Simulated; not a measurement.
## Collinear magnetic orders of AlFe3C: cost of one run

PBEsol; plane-wave spin-polarised DFT, collinear, default PAW files, self-consistent single point. The cell holds 10 atoms.

The cell is doubled to 10 atoms to hold this order.

input.yaml

```yaml
crystal:
  lattice:
    - [3.78977536, 0.0, 0.0]
    - [0.0, 7.57955072, 0.0]
    - [0.0, 3.78977536, 3.78977536]
  atoms:
    - { symbol: Al, position: [0.0, 0.0, 0.0] }
    - { symbol: Al, position: [0.0, 0.5, 0.0] }
    - { symbol: Fe, position: [0.0, 0.0, 0.5], spin: 2.8 }
    - { symbol: Fe, position: [0.0, 0.5, 0.5], spin: -2.8 }
    - { symbol: Fe, position: [0.5, 0.25, 0.0], spin: 2.8 }
    - { symbol: Fe, position: [0.5, 0.75, 0.0], spin: -2.8 }
    - { symbol: Fe, position: [0.5, 0.75, 0.5], spin: 2.8 }
    - { symbol: Fe, position: [0.5, 0.25, 0.5], spin: -2.8 }
    - { symbol: C, position: [0.5, 0.0, 0.5] }
    - { symbol: C, position: [0.5, 0.5, 0.5] }
magnetization:
  spin_polarized: true
kpoints:
  mp_grid: { grid: [10, 5, 10] }
hamiltonian:
  xc: pbesol
scf:
  occupations: { method: fermi_dirac, width: 0.1 }
  lower_state_search: "off"
checkpoint:
  write: ground.run
  compress: false
  write_wavefunctions: false
  write_every: 100000
```

Launch:

```sh
dft run input.yaml --threads 4 --pin off --max-ram 8192MiB --backend cpu --events-out ev --progress --plain --runs-dir out
```

The cutoff in use is 420 eV. For reference, a run of the same kind (10 atoms, 63 k-points, 77 bands, 2,089 plane waves and two spins; 28 SCF cycles) took 29 s and 0.93 GiB on the same hardware.

**Question.** How long does this run take on 4 threads of Intel Xeon 6975P-C (Granite Rapids), shared host, and how much memory does it need?

A cutoff of 420 eV is a sphere of radius 10.5 Å⁻¹, so a cell of 109 Å³ holds about V·G³/6π² = 2,127 plane waves. Symmetry cuts the 10×5×10 mesh from 500 to 108 points. The run has 108 k-points, 77 bands, 2,101 plane waves and two spins. Taking the work of a cycle as k-points × spins × bands × plane waves, that is 1.7 times the reference, or 50 s at the reference's 28 cycles. The run needed 23 SCF cycles, which makes it about 41 s. One copy of the wavefunctions takes 0.52 GiB at 16 bytes a coefficient, against 0.3 GiB in the reference; grids, projectors and work arrays come on top. Measured: about 35 s, with a peak of 1.3 GiB. The estimate holds within 25 %.

[Logs and program files are shortened in this print: banners, set-up blocks, solver, clock and traceback lines can be left out without a mark of their own.]

[Logs are printed without paths, hosts, clocks, repeated set-up lines and the standing remarks that a program may print on its own settings, such as how far it seeks lower states.]

[Hosts, paths, dates, database ids (printed as entryN), source tags and the programs' standing remarks are cut or masked in the printed files.]

[Where a cell is said to come from a database of computed structures, the database is the Materials Project.]
